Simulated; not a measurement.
# O_F (−1) in a 64-atom cell of VO2F (Cc)

How does the lattice of VO2F (Cc) respond to O_F at charge −1, and which states lie at the filling edge? The model is a cell of 64 host atoms with 1 F taken out and 1 O put in.

Program: an electronic-structure code. Level of theory: plane-wave PAW DFT, PBEsol; relaxation and single points of a defect supercell at fixed charge in a uniform background. Results are calculated unless marked as measured.

### Step 1. Set-up

The cell holds 64 atoms: 16 V, 33 O and 15 F. Its edges and angles: a = 10.492 Å, b = 10.492 Å, c = 10.358 Å, α = 119.4°, β = 119.4°, γ = 58.5°. It derives from VO2F (space group Cc). Nearest the centre at fractional (0.801, 0.272, 0.586): O48 at 0.00 Å, V42 at 1.90 Å, V33 at 2.06 Å, O46 at 2.58 Å, F47 at 2.61 Å, F39 at 2.61 Å, O13 at 2.64 Å, O45 at 2.64 Å. The cell carries charge −1.

Known beforehand: the electronic dielectric constant, principal values (4.32, 4.78, 6.43), and the static one, principal values (7.47, 17.42, 45.45), from a response run on this crystal (DFPT, PBEsol) at that run's own cell.

The cell's shortest repeat is 10.3 Å.

### Step 2. Relaxation, PBEsol

Each atom starts 0.05 Å or so off its site in a random direction. Forces are taken at one point at (¼, ¼, ¼). The cell holds 1 electron more than the neutral one, with a uniform background that keeps it neutral on the whole.

The input, qm1.relax/input.yaml:

```yaml
crystal:
  lattice:
    - [9.1549039, -5.12504429, -0.00491974]
    - [9.1549039, 5.12504429, -0.00491974]
    - [-5.82112496, 0.0, 8.56778155]
  atoms:
    - { symbol: V, position: [0.38322631, 0.11783034, 0.39806361] }
    - { symbol: V, position: [0.11783034, 0.38322631, 0.14806361] }
    - { symbol: O, position: [0.24473451, 0.04972783, 0.30481959] }
    - { symbol: O, position: [-0.00486438, 0.51556765, 0.27941629] }
    - { symbol: O, position: [0.04972783, 0.24473451, 0.05481959] }
    - { symbol: O, position: [0.51556765, -0.00486438, 0.02941629] }
    - { symbol: F, position: [0.27176588, 0.30079637, 0.33587651] }
    - { symbol: F, position: [0.30079637, 0.27176588, 0.08587651] }
    - { symbol: V, position: [0.38322631, 0.11783034, 0.89806361] }
    - { symbol: V, position: [0.11783034, 0.38322631, 0.64806361] }
    - { symbol: O, position: [0.24473451, 0.04972783, 0.80481959] }
    - { symbol: O, position: [-0.00486438, 0.51556765, 0.77941629] }
    - { symbol: O, position: [0.04972783, 0.24473451, 0.55481959] }
    - { symbol: O, position: [0.51556765, -0.00486438, 0.52941629] }
    - { symbol: F, position: [0.27176588, 0.30079637, 0.83587651] }
    - { symbol: F, position: [0.30079637, 0.27176588, 0.58587651] }
    - { symbol: V, position: [0.38322631, 0.61783034, 0.39806361] }
    - { symbol: V, position: [0.11783034, 0.88322631, 0.14806361] }
    - { symbol: O, position: [0.24473451, 0.54972783, 0.30481959] }
    - { symbol: O, position: [-0.00486438, 1.01556765, 0.27941629] }
    - { symbol: O, position: [0.04972783, 0.74473451, 0.05481959] }
    - { symbol: O, position: [0.51556765, 0.49513562, 0.02941629] }
    - { symbol: F, position: [0.27176588, 0.80079637, 0.33587651] }
    - { symbol: F, position: [0.30079637, 0.77176588, 0.08587651] }
    - { symbol: V, position: [0.38322631, 0.61783034, 0.89806361] }
    - { symbol: V, position: [0.11783034, 0.88322631, 0.64806361] }
    - { symbol: O, position: [0.24473451, 0.54972783, 0.80481959] }
    - { symbol: O, position: [-0.00486438, 1.01556765, 0.77941629] }
    - { symbol: O, position: [0.04972783, 0.74473451, 0.55481959] }
    - { symbol: O, position: [0.51556765, 0.49513562, 0.52941629] }
    - { symbol: F, position: [0.27176588, 0.80079637, 0.83587651] }
    - { symbol: F, position: [0.30079637, 0.77176588, 0.58587651] }
    - { symbol: V, position: [0.88322631, 0.11783034, 0.39806361] }
    - { symbol: V, position: [0.61783034, 0.38322631, 0.14806361] }
    - { symbol: O, position: [0.74473451, 0.04972783, 0.30481959] }
    - { symbol: O, position: [0.49513562, 0.51556765, 0.27941629] }
    - { symbol: O, position: [0.54972783, 0.24473451, 0.05481959] }
    - { symbol: O, position: [1.01556765, -0.00486438, 0.02941629] }
    - { symbol: F, position: [0.77176588, 0.30079637, 0.33587651] }
    - { symbol: F, position: [0.80079637, 0.27176588, 0.08587651] }
    - { symbol: V, position: [0.88322631, 0.11783034, 0.89806361] }
    - { symbol: V, position: [0.61783034, 0.38322631, 0.64806361] }
    - { symbol: O, position: [0.74473451, 0.04972783, 0.80481959] }
    - { symbol: O, position: [0.49513562, 0.51556765, 0.77941629] }
    - { symbol: O, position: [0.54972783, 0.24473451, 0.55481959] }
    - { symbol: O, position: [1.01556765, -0.00486438, 0.52941629] }
    - { symbol: F, position: [0.77176588, 0.30079637, 0.83587651] }
    - { symbol: O, position: [0.80079637, 0.27176588, 0.58587651] }
    - { symbol: V, position: [0.88322631, 0.61783034, 0.39806361] }
    - { symbol: V, position: [0.61783034, 0.88322631, 0.14806361] }
    - { symbol: O, position: [0.74473451, 0.54972783, 0.30481959] }
    - { symbol: O, position: [0.49513562, 1.01556765, 0.27941629] }
    - { symbol: O, position: [0.54972783, 0.74473451, 0.05481959] }
    - { symbol: O, position: [1.01556765, 0.49513562, 0.02941629] }
    - { symbol: F, position: [0.77176588, 0.80079637, 0.33587651] }
    - { symbol: F, position: [0.80079637, 0.77176588, 0.08587651] }
    - { symbol: V, position: [0.88322631, 0.61783034, 0.89806361] }
    - { symbol: V, position: [0.61783034, 0.88322631, 0.64806361] }
    - { symbol: O, position: [0.74473451, 0.54972783, 0.80481959] }
    - { symbol: O, position: [0.49513562, 1.01556765, 0.77941629] }
    - { symbol: O, position: [0.54972783, 0.74473451, 0.55481959] }
    - { symbol: O, position: [1.01556765, 0.49513562, 0.52941629] }
    - { symbol: F, position: [0.77176588, 0.80079637, 0.83587651] }
    - { symbol: F, position: [0.80079637, 0.77176588, 0.58587651] }
  host:
    repeats: [2, 2, 2]
    atoms:
      - { symbol: V, position: [0.76645262, 0.23566067, 0.79612723] }
      - { symbol: V, position: [0.23566067, 0.76645262, 0.29612723] }
      # ... 6 more atoms of the perfect host
total_charge: -1
basis:
  ecutwfc: 420
  xc_grid: 2
hamiltonian:
  xc: pbesol
kpoints:
  mp_grid: { grid: [1, 1, 1], shift: [0.25, 0.25, 0.25] }
scf:
  occupations: { method: fixed }
  max_iter: 100
output:
  forces: true
  charged_corrections:
    epsilon: [[5.36, 0.0, -1.05], [0.0, 4.78, 0.0], [-1.05, 0.0, 5.39]]
    static_epsilon: [[25.77, 0.0, -18.98], [0.0, 17.42, 0.0], [-18.98, 0.0, 27.15]]
    defect_position: [0.800796, 0.271766, 0.585877]
relax:
  f_tol: 0.02
  max_steps: 80
  random_displacement: { amplitude: 0.05, seed: 2081 }
checkpoint:
  write: "../qm1.relax.run"
  compress: false
  write_wavefunctions: true
  write_every: 100000
```

The run is started by

```sh
$ dft run input.yaml --threads 4 --pin off --max-ram 7536MiB --backend cpu --events-out ev --progress --plain --runs-dir out
```

Numbers of over 12 decimals in the logs are rounded to 6 here.

Log:

```text
[... repeated set-up lines and file paths are left out, and long positions are rounded to six places ...]
Engine: dft, aarch64-unknown-linux-gnu
Pseudopotentials: kind: paw
Pseudopotential: V, paw, valence charge 13, recommended cutoff 420 eV (normal), V.paw
Pseudopotential: O, paw, valence charge 6, recommended cutoff 420 eV (normal), O.paw
Pseudopotential: F, paw, valence charge 7, recommended cutoff 420 eV (normal), F.paw
Functional definition: PBEsol
  exchange = pbesol_x
  correlation = pbesol_c
Crystal: 64 atoms, lattice volume = 803.695 Å³
Basis set: ecut = 420 eV, 15709 PW (Γ), exchange–correlation on 144×144×144 points (8 copies of the dense FFT grid, shifted against one another)
Bands: 320, of which v1, the nominal top of the filled ones, is band 256 counted from 1 (255 counted from 0)
Symmetry: 1 space group operations
k-points: 1
Non-local potential: V, projectors of the file, l = 0: 3, l = 1: 2, l = 2: 3, l = 3: 1
Non-local potential: O, projectors of the file, l = 0: 2, l = 1: 2, l = 2: 1
Non-local potential: F, projectors of the file, l = 0: 2, l = 1: 2, l = 2: 1
PAW form: soft (Blöchl's): semilocal exchange-correlation on the pseudo side does not see the compensation charge
PAW frozen core: V, regenerated for the run's functional, and the local potential with it (the file was generated under x = pbe(κ = 0.804, μ = 0.219515), c = pbe(β = 0.066725))
PAW frozen core: O, regenerated for the run's functional, and the local potential with it (the file was generated under x = pbe(κ = 0.804, μ = 0.219515), c = pbe(β = 0.066725))
PAW frozen core: F, regenerated for the run's functional, and the local potential with it (the file was generated under x = pbe(κ = 0.804, μ = 0.219515), c = pbe(β = 0.066725))
PAW one-centre angular grid: V, 590 points (default); XC on 64 Gauss nodes
PAW one-centre angular grid: O, 110 points (default); XC on 64 Gauss nodes
PAW one-centre angular grid: F, 110 points (default); XC on 64 Gauss nodes
Initial density: superposition of atomic densities (neutral atoms scaled as one to the charged cell's electrons: chi_scale 0, normalization atom), corrected by the library's trained network
Initial wavefunctions: pseudopotential atomic-orbital guess
Functional: x = pbesol(κ = 0.804, μ = 0.123457), c = pbesol(β = 0.046)
SCF iter   1: F=—  HF=-76702.368884 eV  |F-HF|=—  |Δ(HF+E_count)|=         —  Δρ=2.07e-2  dr2=2.92e0  ethr=1.77e-3  ⟨swp⟩=3.0  Hψ=917  notcnv=0  defer=60
preconditioner: auto → Resta (q_TF=auto, 2.531 Å⁻¹)  ε∞=7.4  [insulator: Δε(μ)=1.306 eV  Ē_g=10.171 eV  n_scr=210 (ndim 8)  ℏωp=25.7 eV  f_vac=0.192  ε∞_Penn≈7.4]
SCF iter   2: F=—  HF=-76701.755414 eV  |F-HF|=—  |Δ(HF+E_count)|=   6.13e-1  Δρ=1.08e-2  dr2=8.72e-1  ethr=5.71e-4  ⟨swp⟩=2.0  Hψ=528  notcnv=0  defer=62
SCF iter   3: F=—  HF=-76701.675699 eV  |F-HF|=—  |Δ(HF+E_count)|=   7.97e-2  Δρ=6.95e-3  dr2=4.73e-1  ethr=1.70e-4  ⟨swp⟩=2.0  Hψ=489  notcnv=0  defer=62
SCF iter   4: F=—  HF=-76701.624673 eV  |F-HF|=—  |Δ(HF+E_count)|=   5.10e-2  Δρ=2.39e-3  dr2=9.03e-2  ethr=9.24e-5  ⟨swp⟩=2.0  Hψ=392  notcnv=0  defer=62
SCF iter   5: F=—  HF=-76701.613912 eV  |F-HF|=—  |Δ(HF+E_count)|=   1.08e-2  Δρ=1.63e-3  dr2=2.99e-2  ethr=1.76e-5  ⟨swp⟩=2.0  Hψ=407  notcnv=0  defer=62
SCF iter   6: F=—  HF=-76701.610554 eV  |F-HF|=—  |Δ(HF+E_count)|=   3.36e-3  Δρ=8.83e-4  dr2=1.02e-2  ethr=5.84e-6  ⟨swp⟩=2.0  Hψ=489  notcnv=0  defer=62
SCF iter   7: F=—  HF=-76701.609672 eV  |F-HF|=—  |Δ(HF+E_count)|=   8.82e-4  Δρ=5.05e-4  dr2=3.06e-3  ethr=1.99e-6  ⟨swp⟩=2.0  Hψ=457  notcnv=0  defer=62
SCF iter   8: F=—  HF=-76701.609566 eV  |F-HF|=—  |Δ(HF+E_count)|=   1.06e-4  Δρ=2.51e-4  dr2=6.68e-4  ethr=5.98e-7  ⟨swp⟩=2.0  Hψ=398  notcnv=0  defer=61
SCF iter   9: F=—  HF=-76701.609873 eV  |F-HF|=—  |Δ(HF+E_count)|=   3.07e-4  Δρ=3.00e-4  dr2=8.81e-4  ethr=1.30e-7  ⟨swp⟩=2.0  Hψ=417  notcnv=0  defer=61
SCF iter  10: F=—  HF=-76701.609859 eV  |F-HF|=—  |Δ(HF+E_count)|=   1.43e-5  Δρ=1.22e-4  dr2=1.44e-4  ethr=1.30e-7  ⟨swp⟩=2.0  Hψ=403  notcnv=0  defer=61
SCF iter  11: F=—  HF=-76701.609916 eV  |F-HF|=—  |Δ(HF+E_count)|=   5.79e-5  Δρ=6.03e-5  dr2=3.57e-5  ethr=2.80e-8  ⟨swp⟩=2.0  Hψ=407  notcnv=0  defer=61
SCF iter  12: F=—  HF=-76701.609934 eV  |F-HF|=—  |Δ(HF+E_count)|=   1.76e-5  Δρ=3.72e-5  dr2=1.38e-5  ethr=6.98e-9  ⟨swp⟩=2.0  Hψ=405  notcnv=0  defer=61
SCF iter  13: F=-76701.609941 eV  HF=-76701.609942 eV  |F-HF|=4.41e-7  |Δ(HF+E_count)|=   7.50e-6  Δρ=2.71e-5  dr2=7.47e-6  ethr=1.95e-9  ⟨swp⟩=3.0  Hψ=819  notcnv=0
SCF 1 converged in 13 iterations: F = -76701.609941 eV  dr2 = 7.47e-6
  greatest PAW one-centre occupation: 1.000 electrons in one spin orbital (limit 2), on the V atom at site 41 (counted from 0), in its partial waves of l = 0
relax step   1: F+E_penalty+E_count = -76701.60994113 eV  Δ(F+E_penalty+E_count) = +0.000e0 eV  max|allowed force component| = 3.758e0 eV/Å  Δτ_max = 0.0000 Å  (13 SCF iters, dr2 threshold 1.00e-5 eV, accepted)
[... the SCF cycles and remarks between the steps are left out from here to the last step ...]
relax step   2: F+E_penalty+E_count = -76703.17263254 eV  Δ(F+E_penalty+E_count) = -1.563e0 eV  max|allowed force component| = 2.152e0 eV/Å  Δτ_max = 0.0717 Å  (8 SCF iters, dr2 threshold 1.00e-4 eV, accepted)
relax step   3: F+E_penalty+E_count = -76703.71198010 eV  Δ(F+E_penalty+E_count) = -5.393e-1 eV  max|allowed force component| = 5.987e-1 eV/Å  Δτ_max = 0.2000 Å  (10 SCF iters, dr2 threshold 1.00e-4 eV, accepted)
relax step   4: F+E_penalty+E_count = -76703.92387499 eV  Δ(F+E_penalty+E_count) = -2.119e-1 eV  max|allowed force component| = 2.594e-1 eV/Å  Δτ_max = 0.2000 Å  (11 SCF iters, dr2 threshold 2.77e-5 eV, accepted)
relax step   5: F+E_penalty+E_count = -76703.95742226 eV  Δ(F+E_penalty+E_count) = -3.355e-2 eV  max|allowed force component| = 8.633e-2 eV/Å  Δτ_max = 0.0485 Å  (10 SCF iters, dr2 threshold 5.21e-6 eV, accepted)
relax step   6: F+E_penalty+E_count = -76703.96237633 eV  Δ(F+E_penalty+E_count) = -4.954e-3 eV  max|allowed force component| = 3.495e-2 eV/Å  Δτ_max = 0.0122 Å  (10 SCF iters, dr2 threshold 8.26e-7 eV, accepted)
relax step   7: F+E_penalty+E_count = -76703.96549638 eV  Δ(F+E_penalty+E_count) = -3.120e-3 eV  max|allowed force component| = 4.050e-2 eV/Å  Δτ_max = 0.0333 Å  (12 SCF iters, accepted)
relax step   8: F+E_penalty+E_count = -76703.96839115 eV  Δ(F+E_penalty+E_count) = -2.895e-3 eV  max|allowed force component| = 3.573e-2 eV/Å  Δτ_max = 0.0194 Å  (11 SCF iters, accepted)
relax step   9: F+E_penalty+E_count = -76703.96853386 eV  Δ(F+E_penalty+E_count) = -1.427e-4 eV  max|allowed force component| = 5.123e-2 eV/Å  Δτ_max = 0.0285 Å  (10 SCF iters, dr2 threshold 9.94e-7 eV, accepted)
relax step  10: F+E_penalty+E_count = -76703.96915615 eV  Δ(F+E_penalty+E_count) = -6.223e-4 eV  max|allowed force component| = 2.306e-2 eV/Å  Δτ_max = 0.0129 Å  (8 SCF iters, dr2 threshold 2.04e-6 eV, accepted)
SCF iter   1: F=—  HF=-76703.969754 eV  |F-HF|=—  |Δ(HF+E_count)|=         —  Δρ=4.62e-4  dr2=1.64e-3  ethr=2.48e-6  ⟨swp⟩=4.0  Hψ=622  notcnv=0  defer=62
SCF iter   2: F=—  HF=-76703.969701 eV  |F-HF|=—  |Δ(HF+E_count)|=   5.28e-5  Δρ=3.42e-4  dr2=9.07e-4  ethr=3.20e-7  ⟨swp⟩=2.0  Hψ=539  notcnv=0  defer=61
SCF iter   3: F=—  HF=-76703.969616 eV  |F-HF|=—  |Δ(HF+E_count)|=   8.52e-5  Δρ=1.89e-4  dr2=2.92e-4  ethr=1.77e-7  ⟨swp⟩=2.0  Hψ=406  notcnv=0  defer=60
SCF iter   4: F=—  HF=-76703.969614 eV  |F-HF|=—  |Δ(HF+E_count)|=   2.24e-6  Δρ=9.37e-5  dr2=7.50e-5  ethr=5.69e-8  ⟨swp⟩=2.0  Hψ=391  notcnv=0  defer=60
SCF iter   5: F=—  HF=-76703.969275 eV  |F-HF|=—  |Δ(HF+E_count)|=   3.39e-4  Δρ=2.64e-5  dr2=7.53e-6  ethr=1.46e-8  ⟨swp⟩=2.0  Hψ=403  notcnv=0  defer=60
SCF iter   6: F=—  HF=-76703.969274 eV  |F-HF|=—  |Δ(HF+E_count)|=   9.17e-7  Δρ=1.88e-5  dr2=3.33e-6  ethr=1.47e-9  ⟨swp⟩=2.0  Hψ=406  notcnv=0  defer=60
SCF iter   7: F=—  HF=-76703.969274 eV  |F-HF|=—  |Δ(HF+E_count)|=   2.29e-7  Δρ=9.03e-6  dr2=8.74e-7  ethr=6.50e-10  ⟨swp⟩=2.0  Hψ=400  notcnv=0  defer=60
SCF iter   8: F=—  HF=-76703.969274 eV  |F-HF|=—  |Δ(HF+E_count)|=   4.14e-8  Δρ=3.73e-6  dr2=1.76e-7  ethr=1.71e-10  ⟨swp⟩=2.0  Hψ=390  notcnv=0  defer=60
SCF iter   9: F=—  HF=-76703.969274 eV  |F-HF|=—  |Δ(HF+E_count)|=   6.02e-8  Δρ=3.63e-6  dr2=1.37e-7  ethr=1.95e-11  ⟨swp⟩=4.0  Hψ=952  notcnv=0
SCF iter  10: F=-76703.969274 eV  HF=-76703.969274 eV  |F-HF|=3.68e-9  |Δ(HF+E_count)|=   9.09e-9  Δρ=1.73e-6  dr2=2.68e-8  ethr=1.95e-11  ⟨swp⟩=2.0  Hψ=998  notcnv=0
SCF 11 converged in 10 iterations: F = -76703.969274 eV  dr2 = 2.68e-8
relax step  11: F+E_penalty+E_count = -76703.96927377 eV  Δ(F+E_penalty+E_count) = -1.176e-4 eV  max|allowed force component| = 1.331e-2 eV/Å  Δτ_max = 0.0054 Å  (10 SCF iters, accepted)
NSCF: frozen V_eff on 1 k-points
the band table was solved once a step of the walk had ended and its energy, with any forces and stress, was formed, with the checks that follow a solve (1221 applications of the Hamiltonian). They found nothing against the state; [...]
SCF converged after 10 iterations
Free energy (F): -76703.969274 eV
Harris-Foulkes:  -76703.969274 eV  (|F-HF|=3.68e-9)
Internal energy: -76703.969274 eV  (E = F + TS)
E sigma→0 (E₀):  -76703.969274 eV
Fermi energy:    3.783135 eV
--- Per-component energies (eV) ---
  E_band       = -6338.102489
  E_kinetic    = 14193.638972
  E_local      = -50196.803447  (includes V_loc(G=0)·N_el)
  E_nonlocal   = 1901.719880
  E_hartree    = 20097.174988
  E_xc         = -5629.984291
  E_vxc        = -7208.687733  (∫ρ·V_xc dr)
  E_paw        = -25250.537617  (= ΣΔE_a)
  E_vpaw       = -5222.433334  (= ΣTr[D̂ρ^β])
  E_aug_tail   = 0.114584  (compensation charges beyond the density's cutoff)
  E_ewald      = -31823.488349
  E_core_change = 4.196006  (= ΣΔE_core)
  E_smearing   = -0.000000  (= −TS)
  E_closure    = -0.000000  (closes the sum)
  E_deformation_potential = -13.133905  (in the stress; not in F)
  Σ components = -76703.969274   (vs F -76703.969274, Δ=0.00e0)
--- Forces (eV/Å), atoms counted from 1 ---
  atom   1  V      0.00925329    -0.00127415     0.00340054
  atom   2  V      0.00088536     0.00151682     0.00142881
  [... 10 atoms left out ...]
  atom  13  O      0.00353853    -0.00017198     0.00038930
  [... 16 atoms left out ...]
  atom  30  O      0.00603138     0.00967702    -0.01007707
  [... 2 atoms left out ...]
  atom  33  V     -0.00456931     0.00452359     0.00519292
  [... 5 atoms left out ...]
  atom  39  F      0.00475711     0.00446161    -0.00323961
  [... 2 atoms left out ...]
  atom  42  V     -0.00262170    -0.00166835     0.01015521
  [... 2 atoms left out ...]
  atom  45  O     -0.00429337    -0.00073084    -0.00508153
  atom  46  O     -0.00411744    -0.01330971     0.00712764
  atom  47  F     -0.00045387    -0.00076227     0.00637843
  atom  48  O     -0.00365877    -0.00063868    -0.00974625
  [... 10 atoms left out ...]
  atom  59  O      0.00404714     0.00055925     0.00418349
  [... 5 atoms left out ...]
  max |Σ_I F_I| component: 4.11e-5 eV/Å
--- Charged-cell corrections in eV (Makov–Payne, q = -1.000 e, ε = [[25.770, 0.000, -18.980], [0.000, 17.420, 0.000], [-18.980, 0.000, 27.150]]) ---
  F (periodic)     = -76703.969274  (uncorrected; the corrections below are reported, never added to it)
  E_corr1          = +0.114289  (monopole, q²α_M/2ε̄L, of the cell on which ε is isotropic)
  F Makov-Payne    = -76703.854984  (F + E_corr1; no measured alignment; for a localised charge, not one spread in a band: unchecked)
  no potential alignment in this run, which stands beside a crystal: run the host's input off dft write-host-input, and read the two finished runs by dft place-levels (neither reads a slab, a wire or a sheet, whose cell leaves a vacuum)
--- Band table (eV) ---
  k-point 0: bands = ["-60.4266", "-60.4212", "-60.4187", "-60.4147", [... 312 left out ...] "9.0111", "9.1667", "9.3338", "9.5932"]
--- Relaxed structure (11 steps of the walk, 11 accepted, 0 SCFs on fresh bases) ---
  F+E_penalty+E_count = -76703.96927377 eV   max|allowed force component| = 1.331e-2 eV/Å
  atoms:
    - { symbol: V, position: [0.386241, 0.120508, 0.399401] }
    - { symbol: V, position: [0.119406, 0.385580, 0.147864] }
    [... 10 atoms left out ...]
    - { symbol: O, position: [0.054993, 0.248244, 0.562383] }
    [... 16 atoms left out ...]
    - { symbol: O, position: [0.519907, 0.496380, 0.528573] }
    [... 2 atoms left out ...]
    - { symbol: V, position: [0.875757, 0.123808, 0.402508] }
    [... 5 atoms left out ...]
    - { symbol: F, position: [0.770178, 0.301302, 0.332280] }
    [... 2 atoms left out ...]
    - { symbol: V, position: [0.636612, 0.367569, 0.638454] }
    [... 2 atoms left out ...]
    - { symbol: O, position: [0.548106, 0.244078, 0.550684] }
    - { symbol: O, position: [1.015158, -0.009191, 0.526899] }
    - { symbol: F, position: [0.768186, 0.299731, 0.835033] }
    - { symbol: O, position: [0.798185, 0.264477, 0.574741] }
    [... 10 atoms left out ...]
    - { symbol: O, position: [0.749322, 0.546382, 0.805629] }
    [... 5 atoms left out ...]
```

Wall time 3 min (4 threads of Arm Neoverse V1, shared host); peak memory 1.8 GiB.

The steps of the relaxation:

```
step  energy less that of the first step (eV)  largest force component (eV/Å)
   1                                   0.0000                          3.7578
   2                                  -1.5627                          2.1523
   3                                  -2.1020                          0.5987
   4                                  -2.3139                          0.2594
   5                                  -2.3475                          0.0863
   6                                  -2.3524                          0.0349
   7                                  -2.3556                          0.0405
   8                                  -2.3584                          0.0357
   9                                  -2.3586                          0.0512
  10                                  -2.3592                          0.0231
  11                                  -2.3593                          0.0133
```

The atoms that moved most (Å, from the sites as typed, ahead of the random displacement, the mean shift of all atoms taken out):

```
atom      dx      dy      dz  length
 V42   0.082  -0.177  -0.082   0.211
 O21  -0.047   0.103   0.042   0.120
 F24  -0.094   0.022   0.035   0.103
 O48  -0.029  -0.024  -0.095   0.102
 F56  -0.093  -0.033   0.015   0.100
 O20   0.058   0.014   0.080   0.100
 V33  -0.042   0.069   0.038   0.089
 F63  -0.056   0.054   0.027   0.082
```

The largest force component ends at 0.0133 eV/Å, within the tolerance of 0.02 eV/Å. The energy fell by 2.36 eV, counted from the randomly displaced start.

Neighbours of O48 at the end:

```
atom  distance (Å)
 V42         1.720
 V33         1.900
 O46         2.559
 F39         2.579
 O45         2.624
 O30         2.649
 O35         2.671
 O13         2.673
 F47         2.690
 O59         2.721
```

(Continued in part 2 of 2.)

[Logs are printed without paths, hosts, clocks, repeated set-up lines and the standing remarks that a program may print on its own settings, such as how far it seeks lower states.]

[Hosts, paths, dates, database ids (printed as entryN), source tags and the programs' standing remarks are cut or masked in the printed files.]

[A defect's name tells the site on which it was built; relaxed atoms can leave that site.]

[For some hosts the program warned that the k-mesh of the response run may be too coarse for force constants and the static dielectric constant; such warnings are not shown here.]
